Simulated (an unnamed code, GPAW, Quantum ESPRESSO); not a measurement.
# The (001) face of hcp Mg (6-atom slab): surface electronic structure, part 3 of 9

How far below the vacuum do the levels of the (001) face of hcp Mg (6-atom slab) lie, and where along the normal do they sit?

From the literature, measured:
- Work function, clean Mg(0001) work function: 3.84 eV (clean Mg surface, quoted literature value; literature value quoted for comparison; surface orientation of the measured sample not stated explicitly). Quoted in “O adsorption and incipient oxidation of the Mg(0001) surface”, 2003, arxiv:cond-mat/0307038.
- Relaxation, expansion of first interlayer distance relative to bulk spacing: 1.7 % (clean Mg(0001), quoted literature value; literature value quoted for comparison; temperature not stated). Quoted in “O adsorption and incipient oxidation of the Mg(0001) surface”, 2003, arxiv:cond-mat/0307038.

unnamed code, Quantum ESPRESSO 7.5 and GPAW 26.7.0; DFT, PBE, plane-wave PAW, default files, scalar-relativistic (the session's first sound run).

So far, work function, upper face (eV): step 3 (relaxation) 3.71.

## (4) Layer-resolved bands, DOS and potential (continued)

Regions along c: top from 18.2 to 23.5 Å, middle from 11.7 to 14.3 Å.

States with weight above 0.08 nearest the zero at K of the zone, within the window kept, -6.7 to 2.7 eV (levels that the program groups as degenerate share a row):

| E (eV) | weight, total | weight, top | weight, middle |
| --- | --- | --- | --- |
| -0.46 | 1.00 | 0.04 | 0.30 |
| -0.46 | 2.00 | 0.07 | 0.61 |
| -0.12 | 2.00 | 0.20 | 0.15 |
| -0.10 | 1.00 | 0.15 | 0.03 |
| 0.41 | 2.00 | 0.61 | 0.30 |
| 0.49 | 1.00 | 0.24 | 0.24 |
| 1.27 | 1.00 | 0.25 | 0.08 |
| 1.88 | 2.00 | 0.35 | 0.27 |
| 2.31 | 1.00 | 0.20 | 0.18 |

States with weight above 0.08 nearest the zero at Γ of the zone, within the window kept, -6.7 to 2.7 eV (levels that the program groups as degenerate share a row):

| E (eV) | weight, total | weight, top | weight, middle |
| --- | --- | --- | --- |
| -6.73 | 1.00 | 0.04 | 0.30 |
| -6.33 | 1.00 | 0.14 | 0.02 |
| -5.68 | 1.00 | 0.23 | 0.25 |
| -4.82 | 1.00 | 0.24 | 0.07 |
| -3.70 | 1.00 | 0.20 | 0.21 |
| -2.35 | 1.00 | 0.21 | 0.11 |
| -1.15 | 1.00 | 0.23 | 0.12 |
| 0.55 | 1.00 | 0.24 | 0.16 |
| 1.99 | 1.00 | 0.28 | 0.07 |

States with weight above 0.08 nearest the zero at M of the zone, within the window kept, -6.7 to 2.7 eV (levels that the program groups as degenerate share a row):

| E (eV) | weight, total | weight, top | weight, middle |
| --- | --- | --- | --- |
| -1.98 | 1.00 | 0.04 | 0.30 |
| -1.98 | 1.00 | 0.04 | 0.31 |
| -1.62 | 1.00 | 0.13 | 0.04 |
| -1.60 | 1.00 | 0.13 | 0.04 |
| -1.04 | 1.00 | 0.26 | 0.21 |
| -1.00 | 1.00 | 0.25 | 0.22 |
| -0.04 | 1.00 | 0.22 | 0.11 |
| 0.04 | 1.00 | 0.21 | 0.09 |
| 0.96 | 1.00 | 0.20 | 0.20 |
| 1.09 | 1.00 | 0.19 | 0.23 |

The largest force component on a free atom is 0.010 eV/Å, so the atoms are at rest for these settings too. At the Fermi level the DOS is 3.67 states/eV a cell.

## (5) With PBEsol

This step: DFT, PBEsol, plane-wave PAW, default files, scalar-relativistic (unnamed code).

The run is repeated with PBEsol on the same cell, to see how much the levels hang on the functional.

File input.yaml:

```yaml
crystal:
  lattice:
    - [3.2093, 0.0, 0.0]
    - [-1.60465, 2.7793353284, 0.0]
    - [0.0, 0.0, 26.02575]
  atoms:
    - { symbol: Mg, position: [0.3333333333, 0.6666666667, 0.749548286] }
    - { symbol: Mg, position: [0.6666666667, 0.3333333333, 0.6489251205] }
    - { symbol: Mg, position: [0.3333333333, 0.6666666667, 0.55004947] }
    - { symbol: Mg, position: [0.6666666667, 0.3333333333, 0.44995053] }
    - { symbol: Mg, position: [0.3333333333, 0.6666666667, 0.3510748795] }
    - { symbol: Mg, position: [0.6666666667, 0.3333333333, 0.250451714] }
kpoints:
  mp_grid: { grid: [12, 12, 1] }
scf:
  occupations: { method: fermi_dirac, width: 0.05 }
  n_extra_bands: 9
hamiltonian:
  xc: pbesol
  pseudopotentials: { kind: paw }
output:
  forces: true
  write_potential: true
  volumetric_format: []
  eigenstates:
    kpoints:
      - [0.33333333, 0.33333333, 0.0]
      - [0.31666667, 0.31666667, 0.0]
      - [0.3, 0.3, 0.0]
      - [0.28333333, 0.28333333, 0.0]
      - [0.26666667, 0.26666667, 0.0]
      - [0.25, 0.25, 0.0]
      # [... 40 more points ...]
      - [0.36666667, 0.26666667, 0.0]
      - [0.35, 0.3, 0.0]
    e_range: [-8.0, 4.0]
    unfold:
      supercell_matrix: [[1, 0, 0], [0, 1, 0], [0, 0, 1]]
      layers:
        axis: 3
        edges: [0.096758, 0.300763, 0.449688, 0.550312, 0.699236, 0.903242]
```

On the command line:

```
$ dft run input.yaml --threads 4 --pin off --max-ram 12288MiB --backend cpu --events-out ev --progress --plain --runs-dir out
```

Numbers of over 12 decimals in the logs are rounded to 6 here.

Output:

```text
[...]
Crystal: 6 atoms, lattice volume = 232.142 Å³
Basis set: ecut = 420 eV, 4635 PW (Γ), exchange–correlation on 48×48×360 points (8 copies of the dense FFT grid, shifted against one another)
Bands: 39, of which v1, the nominal top of the filled ones, is band 30 counted from 1 (29 counted from 0)
Symmetry: 12 space group operations
[...]
k-points: 19 of 144
[...]
SCF iter   1: F=—  HF=-11471.591196 eV  |F-HF|=—  |Δ(HF+E_count)|=         —  Δρ=1.53e-3  dr2=7.84e-3  ethr=1.77e-3  ⟨swp⟩=11.2  Hψ=3978  notcnv=0  defer=16
[...]
SCF iter   7: F=-11471.591499 eV  HF=-11471.591499 eV  |F-HF|=3.80e-10  |Δ(HF+E_count)|=   2.37e-9  Δρ=5.40e-7  dr2=1.47e-9  ethr=1.67e-10  ⟨swp⟩=16.9  Hψ=4663  notcnv=0
SCF 1 converged in 7 iterations: F = -11471.591499 eV  dr2 = 1.47e-9
[...]
SCF converged after 7 iterations
Free energy (F): -11471.591499 eV
[...]
Internal energy: -11471.559438 eV  (E = F + TS)
E sigma→0 (E₀):  -11471.575468 eV
Entropy (-TS):   -0.032062 eV (-5.344 meV/atom)
Fermi energy:    1.850151 eV
[...]
--- Forces (eV/Å), atoms counted from 1 ---
  atom   1  Mg     0.00000000     0.00000000    -0.03480246
  atom   2  Mg    -0.00000000    -0.00000000    -0.01007094
  atom   3  Mg     0.00000000     0.00000000    -0.04184905
  atom   4  Mg     0.00000000    -0.00000000     0.04184905
  atom   5  Mg     0.00000000     0.00000000     0.01007094
  atom   6  Mg     0.00000000    -0.00000000     0.03480246
  max |Σ_I F_I| component: 9.25e-18 eV/Å
--- Band table (eV; the first three rows and the last of 19) ---
  k-point 0: bands = [... 26 lower, -3.8249, -2.9659, -1.8429, -0.4972, 0.6988, 2.3920, 3.8434, 5.0764, ... 5 higher]
  k-point 1: bands = [... 26 lower, -3.6904, -2.8324, -1.7105, -0.3653, 0.8245, 2.5189, 3.9699, 5.2037, ... 5 higher]
  k-point 2: bands = [... 26 lower, -3.2883, -2.4333, -1.3149, 0.0282, 1.2014, 2.8955, 4.3429, 5.5788, ... 5 higher]
  k-point 18: bands = [... 26 lower, 1.3961, 1.7288, 1.7288, 1.7428, 2.2618, 2.2618, 2.3371, 3.1190, ... 5 higher]
```

It took 6.6 s on 4 threads of Arm Neoverse V1, shared host; peak memory 0.59 GiB.

Numbers from this step:

```
free energy               : -11471.5915 eV
energy at zero smearing   : -11471.5755 eV
smearing term TS          : 0.03206 eV
Fermi energy              : 1.850 eV
work function, upper face : 3.760 eV
work function, lower face : 3.760 eV
```

A(k,E), total over k along the path and E. Zero: Fermi level.

Ten even steps from '_' (0.0 eV⁻¹) to '@' (6.2 eV⁻¹), each cell a mean:
```
====++--**..__..::______________..::..++--..::::..::::**--==
==++--%%**::..____::--......::--..____......::==++==--..++==
++--**%%::__::..______..::..________::------::..______----==
--++++::::____..::______________::::____++::::::--++++**::--
::--++::__::______::--......::::______..::++::----..__--##::
%%@@==..::__::________......________::..__::++::..==++::--%%
@@==....__..__::..________________::....::::..====..__--**%%
**::........::__::::__________::::__....__--==....--++++**##
..--......__..::____::::::::::____..::__....==++++==**##++__
__::--....::____::______________::::__..__..::**##@@**--____
____--::::__::____::::::..::::::____......::--==++..________
____..--....__::________..________::....::::--..____________
______----..::__::::__________..::__....::::..______________
______..--::..::__..::::::::::..__..::..::--________________
________::::::..--______________::....::--__________________
__________--::::__::--::..::--::__::::--____________________
____________::::--..____....__..::..--..____________________
______________--::::----::::::::::--..______________________
________________----::......::----..________________________
__________________::--======--::____________________________
____________________________________________________________
____________________________________________________________
```
Columns: k along the path (Å⁻¹) from 0 to 3.09; rows upwards: E (eV) from -7.7 to 2.97.

Peaks of A(k,E) at the labelled points: for each region the eleven nearest the zero at most, each over 6 % of that point's highest, and the highest may be left out; weight and spread sum the levels within three half widths or 0.3 eV, so near peaks share levels. Peaks of the spectral function, the first 40 of 75 rows:

| point | weight on | E (eV) | A (1/eV) | weight near the peak | rms spread of levels (eV) |
| --- | --- | --- | --- | --- | --- |
| K | total | -0.46 | 19.2 | 3 | 0.007 |
| K | total | -0.12 | 19.29 | 3 | 0.007 |
| K | total | 0.42 | 14.94 | 3 | 0.035 |
| K | total | 1.26 | 6.392 | 1 | 0 |
| K | total | 1.88 | 12.92 | 2 | 0 |
| K | total | 2.3 | 6.584 | 1 | 0 |
| K | total | 2.82 | 12.85 | 2 | 0 |
| K | top | -0.46 | 0.815 | 0.12 | 0.007 |
| K | top | -0.12 | 2.245 | 0.351 | 0.007 |
| K | top | 0.42 | 4.328 | 0.843 | 0.034 |
| K | top | 1.26 | 1.584 | 0.25 | 0 |
| K | top | 1.88 | 2.287 | 0.353 | 0 |
| K | top | 2.3 | 1.341 | 0.205 | 0 |
| K | top | 2.82 | 2.308 | 0.359 | 0 |
| K | middle | -0.46 | 5.711 | 0.909 | 0.007 |
| K | middle | -0.12 | 1.267 | 0.177 | 0.005 |
| K | middle | 0.42 | 2.437 | 0.541 | 0.037 |
| K | middle | 1.26 | 0.546 | 0.083 | 0 |
| K | middle | 1.88 | 1.774 | 0.274 | 0 |
| K | middle | 2.3 | 1.187 | 0.181 | 0 |
| K | middle | 2.82 | 3.077 | 0.48 | 0 |
| Γ | total | -6.72 | 6.39 | 1 | 0 |
| Γ | total | -6.32 | 6.368 | 1 | 0 |
| Γ | total | -5.68 | 6.385 | 1 | 0 |
| Γ | total | -4.82 | 6.378 | 1 | 0 |
| Γ | total | -3.7 | 6.279 | 1 | 0 |
| Γ | total | -2.34 | 6.262 | 1 | 0 |
| Γ | total | -1.16 | 6.206 | 1 | 0 |
| Γ | total | 0.54 | 6.379 | 1 | 0 |
| Γ | total | 2 | 6.28 | 1 | 0 |
| Γ | top | -6.72 | 0.296 | 0.044 | 0 |
| Γ | top | -6.32 | 0.906 | 0.143 | 0 |
| Γ | top | -5.68 | 1.448 | 0.228 | 0 |
| Γ | top | -4.82 | 1.519 | 0.239 | 0 |
| Γ | top | -3.7 | 1.269 | 0.202 | 0 |
| Γ | top | -2.34 | 1.337 | 0.214 | 0 |
| Γ | top | -1.16 | 1.42 | 0.229 | 0 |
| Γ | top | 0.54 | 1.559 | 0.245 | 0 |
| Γ | top | 2 | 1.747 | 0.278 | 0 |
| Γ | middle | -6.72 | 1.91 | 0.304 | 0 |

The planar mean, electrostatic potential oscillates, so the rows of the table below give means over windows of 2.6 Å about each position, cut where the curve ends. Its maxima inside the range that stand out by 2 % of the span (Å: eV): 7.8: 1.06, 10.4: 0.978, 13.0: 1.07, 15.6: 0.978, 18.2: 1.06. Its minima: 6.5: -11.8, 9.1: -11.7, 11.7: -11.8, 14.3: -11.8, 16.9: -11.7, 19.5: -11.8.

From the Fermi level. The planar mean, electrostatic potential by z; means over each step:

| z (Å) | planar mean, electrostatic potential (eV) |
| --- | --- |
| 1.30 | 3.76 |
| 3.90 | 3.43 |
| 6.50 | -4.04 |
| 9.10 | -4.04 |
| 11.70 | -4.05 |
| 14.30 | -4.05 |
| 16.90 | -4.04 |
| 19.50 | -4.05 |
| 22.10 | 3.41 |
| 24.70 | 3.76 |

Levels are drawn here with a half width of 0.05 eV, so heights of A(k,E) don't compare between steps with other widths.

The two runs compared:

| quantity | this run | base run | difference |
| --- | --- | --- | --- |
| work function, upper face (eV) | 3.7597 | 3.7152 | 0.0445 |
| work function, lower face (eV) | 3.7597 | 3.7152 | 0.0445 |

One result that differs is the work function, upper face, 3.76 eV against 3.72 eV.

(Part 3 of 9 ends here.)

[Logs are printed without paths, hosts, clocks, repeated set-up lines and the standing remarks that a program may print on its own settings, such as how far it seeks lower states.]

[Hosts, paths, dates, database ids (printed as entryN), source tags and the programs' standing remarks are cut or masked in the printed files.]

[Maps of the electrostatic potential energy from the unnamed code leave out the sawtooth potential of an applied field or a dipole correction, so their vacuum need not be flat; work functions include it.]
